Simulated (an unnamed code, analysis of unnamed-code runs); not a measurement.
# V_Na (0) in a 56-atom cell of Na2MoO4 (Fd-3m), part 2 of 2

Wanted: the geometry of V_Na at charge 0 in Na2MoO4 (Fd-3m), and the states that it brings. We take a cell of 56 host atoms with 1 Na taken out.

unnamed code; plane-wave PAW DFT, PBEsol; relaxation and single points of a defect supercell.

So far: The starting structure; Relaxation, PBEsol.

### Step 3. Single point

Level of this step: plane-wave PAW DFT, PBEsol; single point of a neutral defect supercell on the structure relaxed with PBEsol (unnamed code).

This run also reports how far each state near the gap is spread, and the spin density at the nuclei.

q0_M1.point/input.yaml

```yaml
crystal:
  checkpoint: "../q0_M1.relax_smeared.run"
  host: checkpoint
basis:
  ecutwfc: 420
  xc_grid: 2
hamiltonian:
  xc: pbesol
kpoints:
  mp_grid: { grid: [1, 1, 1] }
magnetization:
  spin_polarized: true
  initial_magnetization: 1
  spin_locking: { lock_magnetization: hard }
scf:
  occupations: { method: fermi_dirac, width: 0.01 }
  max_iter: 100
output:
  forces: true
  eigenvalues: true
  charged_corrections:
    epsilon: 2.94
    static_epsilon: 6.43
    defect_position: [0.375, 0.625, 0.875]
  eigenstates: { localisation: true }
  populations: true
  efg: {}
  band_densities: [{ bands: [v1, v1] }, { bands: [c1, c1] }]
  write_density: true
  write_potential: true
  volumetric_format: npy
  elf: true
checkpoint:
  read: "../q0_M1.relax_smeared.run"
  write: "../q0_M1.point.run"
  compress: false
  write_wavefunctions: false
  write_every: 100000
```

Command:

```console
dft run input.yaml --threads 4 --pin off --max-ram 7536MiB --backend cpu --events-out ev --progress --plain --runs-dir out
```

Numbers of over 12 decimals in the logs are rounded to 6 here.

Output:

```text
[...]
crystal.checkpoint: the structure is that of <dir>, a `relax` run, at its step 6: its result, under pbesol at a charge of 0 e; 55 atoms read, 0 with a starting moment; crystal.structure_sha256 for this input is
Mo: output.efg is read without spin–orbit coupling, which moves field gradients at and beside such atoms by some per cent and up to a factor of two; PAW files take it under magnetization.noncollinear and magnetization.spin_orbit
[...]
Crystal: 55 atoms, lattice volume = 750.032 Å³
Basis set: ecut = 420 eV, 14771 PW (Γ), exchange–correlation on 128×128×128 points (8 copies of the dense FFT grid, shifted against one another)
Bands: 275, of which v1, the nominal top of the filled ones, is band 220 counted from 1 (219 counted from 0)
Symmetry: 1 space group operations
[...]
k-points: 1
[...]
Starting moments: Σ|m| = 1 μB on 55 of 55 sites; this step starts from the density that it was given
[...]
SCF iter   1: F=—  HF=-79294.509941 eV  |F-HF|=—  |Δ(HF+E_count)|=         —  Δρ=1.14e-6 (↑4.35e-7 ↓1.14e-6)  dr2=1.89e-8  dr2_m=1.81e-9  M=1.000 μB ∫|m|=1.246 μB  β_m=0.30  ethr=1.36e-11  ⟨swp⟩=4.0  Hψ=866  notcnv=0
[...]
SCF iter   2: F=-79294.509941 eV  HF=-79294.509941 eV  |F-HF|=8.43e-9  |Δ(HF+E_count)|=    0.00e0  Δρ=9.33e-7 (↑4.01e-7 ↓9.33e-7)  dr2=1.36e-8  dr2_m=8.37e-10  M=1.000 μB ∫|m|=1.246 μB  ethr=4.30e-12  ⟨swp⟩=6.5  Hψ=2390  notcnv=0
SCF 1 converged in 2 iterations: F = -79294.509941 eV  dr2 = 1.36e-8
[...]
SCF converged after 2 iterations
Magnetization: 1.0000 μB (220.0000 up, 219.0000 down)
Absolute magnetization: 1.2460 μB (∫|ρ↑−ρ↓|, with the PAW one-centre terms)
[...]
Per-site moments (μB) at R_I (Å): [(-3.867284082562394e-5, 0.981569), (-2.8082730512481872e-5, 0.962634), (-3.84419984108028e-5, 0.981563), [... 52 left out ...]
Free energy (F): -79294.509941 eV
[...]
Internal energy: -79294.492959 eV  (E = F + TS)
E sigma→0 (E₀):  -79294.501450 eV
Entropy (-TS):   -0.016982 eV (-0.309 meV/atom)
Fermi energy:    3.956331 (↑ 6.145029, ↓ 3.956331) eV
[...]
--- Forces (eV/Å), atoms counted from 1 ---
  atom   1  Na    -0.00040254    -0.00006593    -0.00014686
  atom   2  Na    -0.00024704     0.00066888     0.00017500
  [... 3 atoms left out ...]
  atom   6  Na    -0.00158164     0.00185432    -0.00127369
  atom   7  Na     0.00097389    -0.00167800     0.00120224
  [... 1 atom left out ...]
  atom   9  Na     0.00150998    -0.00001301     0.00113846
  [... 14 atoms left out ...]
  atom  24  O      0.00299999     0.00224290     0.00316922
  [... 4 atoms left out ...]
  atom  29  O     -0.00063713     0.00046457     0.00213325
  [... 3 atoms left out ...]
  atom  33  O      0.00051378    -0.00054888    -0.00061216
  [... 9 atoms left out ...]
  atom  43  O     -0.00233632    -0.00030121     0.00043353
  [... 5 atoms left out ...]
  atom  49  O     -0.00140697    -0.00268918    -0.00183257
  [... 3 atoms left out ...]
  atom  53  O     -0.00137088     0.00263568     0.00005805
  [... 2 atoms left out ...]
  max |Σ_I F_I| component: 4.31e-5 eV/Å
--- PAW observables at the nuclei: V_zz in 10²¹ V/m², potentials from the cell's mean, atoms counted from 1 ---
  [... 2 lines on atoms farther from the defect left out ...]
  atom   2  Na V_zz =    +0.997835   η = 0.1985   by run symmetry: allowed
            electrostatic potential = -978.668674 V   contact ρ = 5875.946347 e/Å³   contact ρ_s (e/Å³): all electrons -0.007461, valence -0.007354
  [... 6 lines on atoms farther from the defect left out ...]
  atom   6  Na V_zz =    +0.997283   η = 0.2001   by run symmetry: allowed
[...]
atom   7  Na V_zz =    +0.996727   η = 0.1978   by run symmetry: allowed
[...]
atom   9  Na V_zz =    +0.997415   η = 0.1995   by run symmetry: allowed
[...]
atom  24  O  V_zz =    -1.353124   η = 0.4544   by run symmetry: allowed
[...]
atom  29  O  V_zz =    -1.349882   η = 0.4611   by run symmetry: allowed
[...]
atom  33  O  V_zz =    -1.357427   η = 0.4497   by run symmetry: allowed
[...]
atom  43  O  V_zz =    -1.345823   η = 0.4679   by run symmetry: allowed
[...]
atom  49  O  V_zz =    -1.350260   η = 0.4602   by run symmetry: allowed
[...]
atom  53  O  V_zz =    -1.357122   η = 0.4503   by run symmetry: allowed
[...]
--- Band table (eV) ---
[...]
--- Löwdin populations: 55 sites ---
  site symbol       q [e]    m [muB]
     0     Na      8.2583    -0.0008
     1     Na      8.2542    -0.0008
  [... 3 atoms left out ...]
     5     Na      8.2542    -0.0008
     6     Na      8.2542    -0.0008
  [... 1 atom left out ...]
     8     Na      8.2542    -0.0008
  [... 14 atoms left out ...]
    23      O      6.6203     0.0493
  [... 4 atoms left out ...]
    28      O      6.6204     0.0492
  [... 3 atoms left out ...]
    32      O      6.6204     0.0496
  [... 9 atoms left out ...]
    42      O      6.6205     0.0489
  [... 5 atoms left out ...]
    48      O      6.6205     0.0491
  [... 3 atoms left out ...]
    52      O      6.6204     0.0496
  [... 2 atoms left out ...]
  spilling = 0.004652 (of n_electrons = 439.000000)
--- Band densities, each state counted as filled ---
  window                                       electrons  max residual (eV)  cut levels
  bands: [v1, v1]                    1.000000 + 1.000000             8.7e-9           1
  bands: [c1, c1]                    1.000000 + 1.000000             1.2e-5           2
```

Elapsed: 13 s, on 4 threads of Arm Neoverse V2, shared host; peak memory 1.4 GiB; 47 s of CPU time.

States next to the filling edge at the first k-point, on the run's own zero (eigenstates.tsv). The participation number counts the atoms that a state is spread over, of 55; bands count from 0.

| spin | band | energy (eV) | occupation | participation | largest share on | share |
| --- | --- | --- | --- | --- | --- | --- |
| down | 214 | 3.885 | 1.00 | 21.2 | O37 | 0.11 |
| down | 215 | 3.885 | 1.00 | 21.2 | O37 | 0.11 |
| down | 216 | 3.922 | 0.97 | 16.8 | O29 | 0.09 |
| down | 217 | 3.924 | 0.96 | 24.7 | O48 | 0.05 |
| down | 218 | 3.955 | 0.54 | 24.3 | O36 | 0.07 |
| down | 219 | 3.955 | 0.53 | 24.3 | O38 | 0.07 |
| down | 220 | 8.413 | 0.00 | 17.9 | Mo16 | 0.13 |
| down | 221 | 8.413 | 0.00 | 17.9 | Mo16 | 0.12 |
| down | 222 | 8.461 | 0.00 | 17.5 | Mo21 | 0.12 |
| down | 223 | 8.461 | 0.00 | 17.5 | Mo18 | 0.13 |
| down | 224 | 8.489 | 0.00 | 16.4 | Mo16 | 0.13 |
| up | 214 | 3.826 | 1.00 | 23.6 | O44 | 0.09 |
| up | 215 | 3.826 | 1.00 | 23.6 | O36 | 0.07 |
| up | 216 | 3.833 | 1.00 | 20.4 | O24 | 0.08 |
| up | 217 | 3.871 | 1.00 | 26.1 | O46 | 0.07 |
| up | 218 | 3.871 | 1.00 | 26.1 | O37 | 0.07 |
| up | 219 | 3.891 | 1.00 | 24.7 | O34 | 0.05 |
| up | 220 | 8.403 | 0.00 | 17.8 | Mo16 | 0.12 |
| up | 221 | 8.403 | 0.00 | 17.9 | Mo16 | 0.12 |
| up | 222 | 8.450 | 0.00 | 17.3 | Mo21 | 0.12 |
| up | 223 | 8.450 | 0.00 | 17.3 | Mo18 | 0.13 |
| up | 224 | 8.473 | 0.00 | 17.8 | Mo21 | 0.09 |

Löwdin populations of the atoms near the centre, and their excess over far atoms of the same element, which can also hold differences between inequivalent host sites (the log counts sites from 0):

```csv
atom,distance from the centre (Å),electrons,excess
O33,2.51,6.620,-0.072
O24,2.51,6.620,-0.072
O53,2.51,6.620,-0.072
O49,2.51,6.620,-0.072
O29,2.51,6.620,-0.072
O43,2.51,6.621,-0.072
Na2,3.08,8.254,-0.006
Na6,3.08,8.254,-0.006
```

The largest moments in the atoms' spheres: O44 0.04, O36 0.04, O38 0.04, O39 0.04, O45 0.04, O47 0.04 μB.

Contact couplings A = (2/3) μ0 ge μB gN μN ρs / (2S h), for each element's most abundant magnetic isotope:

| atom | isotope | distance from the centre (Å) | contact spin density (e/Å³) | A (MHz) |
| --- | --- | --- | --- | --- |
| Mo20 | 95Mo | 3.85 | -0.0755 | 3.3 |
| Mo17 | 95Mo | 3.85 | -0.0755 | 3.3 |
| Mo21 | 95Mo | 3.85 | -0.0755 | 3.3 |
| Mo19 | 95Mo | 3.85 | -0.0754 | 3.3 |
| Mo18 | 95Mo | 3.85 | -0.0753 | 3.3 |
| Mo23 | 95Mo | 3.86 | -0.0753 | 3.3 |
| Mo22 | 95Mo | 5.90 | -0.0475 | 2.1 |
| Mo16 | 95Mo | 5.90 | -0.0475 | 2.1 |
| Na9 | 23Na | 3.08 | -0.00747 | -1.3 |
| Na2 | 23Na | 3.08 | -0.00746 | -1.3 |

Spin density in the ac plane at fractional y = 0.625, through the centre, with atoms of Na and O within 0.45 Å of it.

Ten even steps from '_' (-0.10 × 1e-2 e/Å³) to '@' (7.41 × 1e-2 e/Å³), each cell a mean:
```
__________________________________________________
__::--==::______________________..::______________
..##%%++::____________________::++%%::____________
..--==______________________..++++**..____________
______________________________::..________________
__________________________________________________
____________________________________________..____
__________________......__________________::==..__
__________________::**::__________________----..__
________________::**++..________________..::..____
________________::##++____________________________
__________________....____________________________
__________________________________________________
________..____________________....________________
____..--++..________________--==::..______________
____::::::__________________::::__________________
__________________________________________________
__________________________________________________
________________::==::____________________________
________________--@@==______________________....__
______________..++++..____________________..--..__
______________..----______________________====..__
__________________________________________..::____
__________________________________________________
```
Columns run along a (9.1 Å), rows up along c (9.1 Å). Atoms in or near the plane, at fractional coordinates: Na at (0.14, 0.64), Na at (0.61, 0.11), Na at (0.88, 0.37), O at (0.39, 0.60), O at (0.88, 0.12), O at (0.10, 0.89), O at (0.62, 0.38), O at (0.13, 0.37), O at (0.65, 0.86), O at (0.36, 0.15), O at (0.87, 0.63).

ELF of down spins in the ac plane at fractional y = 0.625, through the centre, with atoms of Na and O within 0.45 Å of it. It is the smooth field of the valence electrons, not physical close to the nuclei.

Ten even steps from '_' (0.00) to '@' (0.84), each cell a mean:
```
--##@@@@##--______________..--++**++--____..::....
##@@%%@@@@**::____________==%%@@@@@@##--________::
%%%%**%%@@##--__________..**@@@@##%%@@++..______==
##@@@@@@@@##::__________..**@@@@**%%%%==..______--
==##%%%%##==______________==%%@@@@@@**::..__..____
__::::....______..::..____..==####++::..::--==--__
____::----..__..++****==..__..::::....::++%%%%##--
__::******==__==%%@@@@%%++..________..++%%%%%%@@##
__--**--++++__**@@@@%%@@##::________::##@@****@@%%
__::******--__##@@##**@@##::________::##@@@@@@@@##
____::==--____**@@@@%%%%++..__________==##@@@@%%++
______________::**%%%%++::..::--==::____::::::::__
__==##%%##==..__::==--....--**%%%%**::____..::____
::%%@@@@@@%%==__________::**@@%%@@@@==__==****++..
::@@@@**%%@@**..______..==%%%%**%%@@++__**====**::
::%%@@##%%%%==..________==%%@@%%@@@@==__++**++**..
..##@@@@%%++::....::..__..++%%@@@@%%--__::==++--__
__--****==::..::++**++::__..--====::________..____
____..::....::**%%@@%%**..____....____..++******--
::________..++%%%%##@@%%::..++**++::__==@@@@@@@@##
==..______::**@@%%##@@@@..--**==**++__**@@%%##@@%%
--________..++%%@@@@@@##..--**==++++__++@@%%**@@%%
..__....____..++%%%%%%++__..++**++::__==%%@@@@%%==
..::==++--____..--==--..______________..==****==..
```
Columns run along a (9.1 Å), rows up along c (9.1 Å). Atoms in or near the plane, at fractional coordinates: Na at (0.14, 0.64), Na at (0.61, 0.11), Na at (0.88, 0.37), O at (0.39, 0.60), O at (0.88, 0.12), O at (0.10, 0.89), O at (0.62, 0.38), O at (0.13, 0.37), O at (0.65, 0.86), O at (0.36, 0.15), O at (0.87, 0.63).

ELF in the ac plane at fractional y = 0.625, through the centre, with atoms of Na and O within 0.45 Å of it. It is the smooth field of the valence electrons, not physical close to the nuclei.

Ten even steps from '0' (0.00) to '9' (0.84), each cell a mean:
```
3799740000000135653001211
7989972000000489997300002
8968983000002699789510004
7999972000001699688410003
4788740000000489996210100
0221100012100147752123430
0023310156641012211258873
0266640489985100001588897
0363550699897300002796698
0266640797697200002799997
0024300699885100000489985
0000000278852123420022220
0478751024311368862001200
2899984000002698994046651
2996896100004886895064462
2997884100004898994056561
1799852112101589983024530
0366421256520134420000100
0012112689961001100156663
2000015887982156520499997
4100026987991364650698798
3000015899971364550598698
1011001588850156520489984
1245300134310000000147641
```
Columns run along a (9.1 Å), rows up along c (9.1 Å). Atoms in or near the plane, at fractional coordinates: Na at (0.14, 0.64), Na at (0.61, 0.11), Na at (0.88, 0.37), O at (0.39, 0.60), O at (0.88, 0.12), O at (0.10, 0.89), O at (0.62, 0.38), O at (0.13, 0.37), O at (0.65, 0.86), O at (0.36, 0.15), O at (0.87, 0.63).

From the caveats of place-levels on the PBEsol run of this state at the zone centre alone, each cut to its opening words:

- charge 0 (1 μB): its only k-point is the zone centre, where a defect's energies can be off by tenths of an eV or more
- charge 0 (1 μB): flagged: stability check not made

### Step 4. Outcome

```yaml
charge: 0
total_moment: 1.00 μB, locked in the input
energy_gained_in_the_first_finished_relaxation_of_this_state_as_set_up: 1.46 eV, from the randomly displaced start
largest_displacement_from_the_ideal_sites: 0.14 Å
atoms_nearest_to_the_centre: O 2.51, O 2.51, O 2.51, O 2.51, O 2.51, O 2.51 Å
states_at_the_filling_edge: filled in part
largest_moment_in_an_atom_s_sphere: 0.04 μB on O44; 5 others come within a tenth of that
```

At charge 0 the cell relaxes by 1.46 eV from its start (a figure that depends in part on that start) in its first finished relaxation; after the last one (PBEsol) atoms stand up to 0.14 Å from the ideal sites. place-levels (PBEsol) holds charge 0 at 1 μB, and puts (0/−1) at 0.28 eV above the valence top, with a gap of 4.45 eV. The energy fell by 1.459 eV from the randomly displaced start; against the sites as typed, Na4 ends farthest off, by 0.14 Å, once the mean shift is taken out. Under PBEsol at the zone centre alone, some levels at the filling edge are filled in part, under a smearing of 0.01 eV. Limits: sampling at the zone centre alone can move energies of charged and open-shell states by tenths of an eV or more in cells of this size; PBEsol makes the gap too small and tends to spread out bound carriers.

[Logs are printed without paths, hosts, clocks, repeated set-up lines and the standing remarks that a program may print on its own settings, such as how far it seeks lower states.]

[Hosts, paths, dates, database ids (printed as entryN), source tags and the programs' standing remarks are cut or masked in the printed files.]

[A defect's name tells the site on which it was built; relaxed atoms can leave that site.]

[For some hosts the program warned that the k-mesh of the response run may be too coarse for force constants and the static dielectric constant; such warnings are not shown here.]
